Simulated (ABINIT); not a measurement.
# SnS2 (Berndtite-2T): G0W0 in ABINIT against the bands in the self-energy

Aim: move the bands in the self-energy of a G0W0 run on SnS2 (Berndtite-2T) over a wide range.

Calculated with ABINIT 10.8.3; PBE and many-body steps on it, plane waves.

Report form: the programs' logs are mostly left out.

The database entry behind the starting cell differs from later determinations by our own check (c about 0.5 % short), so it need not match the best structure at ambient conditions.

### 1. The starting structure

The structure is trigonal, space group P-3m1 (No. 164). The conventional cell has a = 3.639 Å, b = 3.639 Å, c = 5.868 Å, α = 90.00°, β = 90.00°, γ = 120.00°. Nearest to Sn lie 6 S at 2.56 Å. Nearest to S lie 3 Sn at 2.56 Å. Farther neighbours and most contacts between anions are not listed.

Structure file:

```cif
data_structure
_symmetry_space_group_name_H-M 'P-3m1'
_symmetry_Int_Tables_number 164
_cell_length_a 3.6390
_cell_length_b 3.6390
_cell_length_c 5.8680
_cell_angle_alpha 90.000
_cell_angle_beta 90.000
_cell_angle_gamma 120.000
_cell_volume 67.30
loop_
_atom_site_label
_atom_site_type_symbol
_atom_site_symmetry_multiplicity
_atom_site_Wyckoff_symbol
_atom_site_fract_x
_atom_site_fract_y
_atom_site_fract_z
_atom_site_occupancy
Sn1 Sn 1 a 0.00000 0.00000 0.00000 1
S1 S 2 d 0.33333 0.66667 0.25000 1
```

The cell and positions come from the Crystallography Open Database and are kept as given unless a step says otherwise.

### 2. Screening, 3×3×2 mesh, 445 bands, screening to 272.1 eV

This step: ABINIT 10.8.3; RPA screening on PBE, plane waves, norm-conserving pseudopotentials.

The RPA dielectric matrix is built and inverted for each q.

The input, run.abi:

```
acell 3*1.0 Angstrom
rprim 
  3.639000000016 -0.000000000004 0.000000000000
  -1.819500000005 3.151466444388 0.000000000000
  0.000000000000 0.000000000000 5.868000000000
ntypat 2
znucl 50 16
natom 3
typat 1 2 2
xred 
  0.000000000000 0.000000000000 0.000000000000
  0.333333333333 0.666666666667 0.250000000000
  0.666666666667 0.333333333333 0.750000000000
pp_dirpath "pseudos"
pseudos "Sn.upf, S.upf"
ecut 32
ngkpt 3 3 2
nshiftk 1
shiftk 0 0 0
kptopt 1
chksymbreak 0
istwfk *1
occopt 1
irdwfk 1
optdriver 3
nband 445
ecuteps 10
inclvkb 2
awtr 1
symchi 1
indata_prefix "in"
outdata_prefix "out"
tmpdata_prefix "tmp"
```

Started as:

```sh
OMP_NUM_THREADS=1 mpirun -n 8 abinit run.abi > log
```

Wall time 2.1 min (8 MPI ranks of Intel Xeon Platinum 8488C (Sapphire Rapids), shared host); peak memory 2.3 GiB; 17 min of CPU time.

Numbers from this step:

```yaml
eps_infinity_with_local_fields_on_this_mesh_along_the_program_s_q_direction: 11.00
the_same_without_local_fields: 12.82
plasma_frequency: 23.08 eV
plane_waves_in_the_screening_matrix: 687
```

Local fields lower ε∞ by 14 %. On a Γ-centred mesh this coarse the value itself is usually too large, while a short band sum pulls it down.

### 3. 21 bands

This step: G0W0 on PBE, plane waves, norm-conserving pseudopotentials.

Edit run.abi of step 2 so:

```diff
@@ -24,8 +24,17 @@
 irdwfk 1
-optdriver 3
-nband 445
+optdriver 4
+nband 21
+gwcalctyp 0
+ecutsigx 32
+symsigma 1
+nkptgw 2
+kptgw 
+  0.0000000000 0.0000000000 0.0000000000
+  0.3333333333 0.0000000000 0.5000000000
+bdgw 
+  11 15
+  12 15
 ecuteps 10
-inclvkb 2
-awtr 1
-symchi 1
+irdscr 1
+ppmodel 1
 indata_prefix "in"
```

It took 8.6 s on 8 MPI ranks; peak memory 2.2 GiB; 67 s of CPU time.

This step gave:

```yaml
g0w0_gap_on_the_points_computed: 2.653 eV
starting_gap_on_the_mesh: 1.890 eV
k_of_the_valence_top: 0, 0, 0
k_of_the_conduction_bottom: 0.3333, 0, 0.5
z_at_the_valence_top: 0.793
z_at_the_conduction_bottom: 0.816
least_direct_g0w0_gap_on_the_computed_points: 2.676 eV
```

### 4. 26 bands

Edit run.abi of step 3 so:

```diff
@@ -25,3 +25,3 @@
 optdriver 4
-nband 21
+nband 26
 gwcalctyp 0
```

Wall time 10 s (8 MPI ranks); peak memory 2.2 GiB; 80 s of CPU time.

Numbers from this step:

* G0W0 gap on the points computed: 2.693 eV
* starting gap on the mesh: 1.890 eV
* k of the valence top: 0, 0, 0
* k of the conduction bottom: 0.3333, 0, 0.5
* Z at the valence top: 0.785
* Z at the conduction bottom: 0.808
* least direct G0W0 gap on the computed points: 2.771 eV

### 5. 51 bands

Edit run.abi of step 4 so:

```diff
@@ -25,3 +25,3 @@
 optdriver 4
-nband 26
+nband 51
 gwcalctyp 0
```

Wall time 15 s (8 MPI ranks); peak memory 2.3 GiB; 1.9 min of CPU time.

This step gave:

```
G0W0 gap on the points computed              : 2.67 eV
starting gap on the mesh                     : 1.890 eV
k of the valence top                         : 0, 0, 0
k of the conduction bottom                   : 0.3333, 0, 0.5
Z at the valence top                         : 0.773
Z at the conduction bottom                   : 0.796
least direct G0W0 gap on the computed points : 2.753 eV
```

### 6. 122 bands

The self-energy is evaluated for the states that the input lists, and the levels follow from it, in one-shot runs by the linearised quasiparticle equation.

Edit run.abi of step 5 so:

```diff
@@ -25,3 +25,3 @@
 optdriver 4
-nband 51
+nband 122
 gwcalctyp 0
```

Run time: 32 s. Hardware: 8 MPI ranks; peak memory 2.5 GiB; 4.2 min of CPU time.

This step gave:

- G0W0 gap on the points computed: 2.660 eV
- starting gap on the mesh: 1.890 eV
- k of the valence top: 0, 0, 0
- k of the conduction bottom: 0.3333, 0, 0.5
- least direct G0W0 gap on the computed points: 2.733 eV

The gap on the mesh goes from 1.89 eV to 2.66 eV, a correction of +0.77 eV.

### 7. 266 bands

Edit run.abi of step 6 so:

```diff
@@ -25,3 +25,3 @@
 optdriver 4
-nband 122
+nband 266
 gwcalctyp 0
```

It took 56 s on 8 MPI ranks; peak memory 2.9 GiB; 7.4 min of CPU time.

Numbers from this step:

| Quantity | Value |
| --- | --- |
| G0W0 gap on the points computed | 2.662 eV |
| starting gap on the mesh | 1.890 eV |
| k of the valence top | 0, 0, 0 |
| k of the conduction bottom | 0.3333, 0, 0.5 |
| least direct G0W0 gap on the computed points | 2.732 eV |

Against the run before, the gap moves by +0.002 eV.

### 8. 445 bands

Edit run.abi of step 7 so:

```diff
@@ -25,3 +25,3 @@
 optdriver 4
-nband 266
+nband 445
 gwcalctyp 0
```

Run time: 1.9 min. Hardware: 8 MPI ranks; peak memory 3.3 GiB; 15 min of CPU time.

This step gave:

| Quantity | Value |
| --- | --- |
| G0W0 gap on the points computed | 2.667 eV |
| starting gap on the mesh | 1.890 eV |
| k of the valence top | 0, 0, 0 |
| k of the conduction bottom | 0.3333, 0, 0.5 |
| least direct G0W0 gap on the computed points | 2.735 eV |

Against the run before, the gap moves by +0.005 eV.

### 9. The runs together

Times are wall times on 8 MPI ranks of Intel Xeon Platinum 8488C (Sapphire Rapids), shared host, good to a factor of about two. A run's time includes the screening step that it read.

```tsv
run	mesh	bands	screening cutoff (eV)	DFT gap (eV)	gap on the mesh (eV)	direct (eV)	ε∞ used	time
21 bands	3×3×2	21	272.1	1.890	2.653	2.676	11.00	2.2 min
26 bands	3×3×2	26	272.1	1.890	2.693	2.771	11.00	2.3 min
51 bands	3×3×2	51	272.1	1.890	2.670	2.753	11.00	2.3 min
122 bands	3×3×2	122	272.1	1.890	2.660	2.733	11.00	2.6 min
266 bands	3×3×2	266	272.1	1.890	2.662	2.732	11.00	3 min
445 bands	3×3×2	445	272.1	1.890	2.667	2.735	11.00	4 min
```

### 10. Results

```yaml
21_bands: 2.653 eV
26_bands: 2.693 eV
51_bands: 2.670 eV
122_bands: 2.660 eV
266_bands: 2.662 eV
445_bands: 2.667 eV
known_limits: not at the basis limit; exchange with frozen shells missing; no spin-orbit coupling; coarse k mesh
```

The setting moved: bands in the self-energy. From 21 bands to 445 bands the gap moves by +0.01 eV, not steadily: it passes through 2.69 eV. It holds to 0.03 eV from 21 bands on. Bands and screening cutoff are coupled, so a series along one setting does not show full convergence. Bands and cutoff are finite, so the gap is not at the basis limit. The miss can reach some tenths of an eV and take either sign; the mesh is an error of its own. In the G0W0 runs levels were corrected at 2 k points alone, so a gap called «on the mesh» is the least over those, and an edge elsewhere would be missed. The 3×3×2 mesh is coarse for this cell, which bears on the long-range parts of exchange and screening. The norm-conserving file of at least one element keeps a d shell over frozen s and p shells of the same row. Exchange with those shells is missing from the self-energy, an error of 0.3 to 0.9 eV in cases checked, whose sign depends on which edge lies on those atoms. The many-body steps are scalar-relativistic: spin-orbit coupling is not in them.

[Paths, hosts, dates, memory and timing lines, banners, echoed tables and standing remarks are left out of the program output.]

[Logs are printed without paths, hosts, clocks, repeated set-up lines and the standing remarks that a program may print on its own settings, such as how far it seeks lower states.]

[Runs of the session that timed out or met a known fault of the program may be left out.]

[Hosts, paths, dates, database ids (printed as entryN), source tags and the programs' standing remarks are cut or masked in the printed files.]

[G0W0 gaps are taken among the corrected bands and points alone; a level outside them can change the order at an edge.]

[Where the unnamed code stands beside ABINIT at settings called matched, ABINIT's density can come from a denser mesh and the files from another edition; pairs whose starting gaps differed by over 0.03 eV were left out, so agreement reads better than it is.]
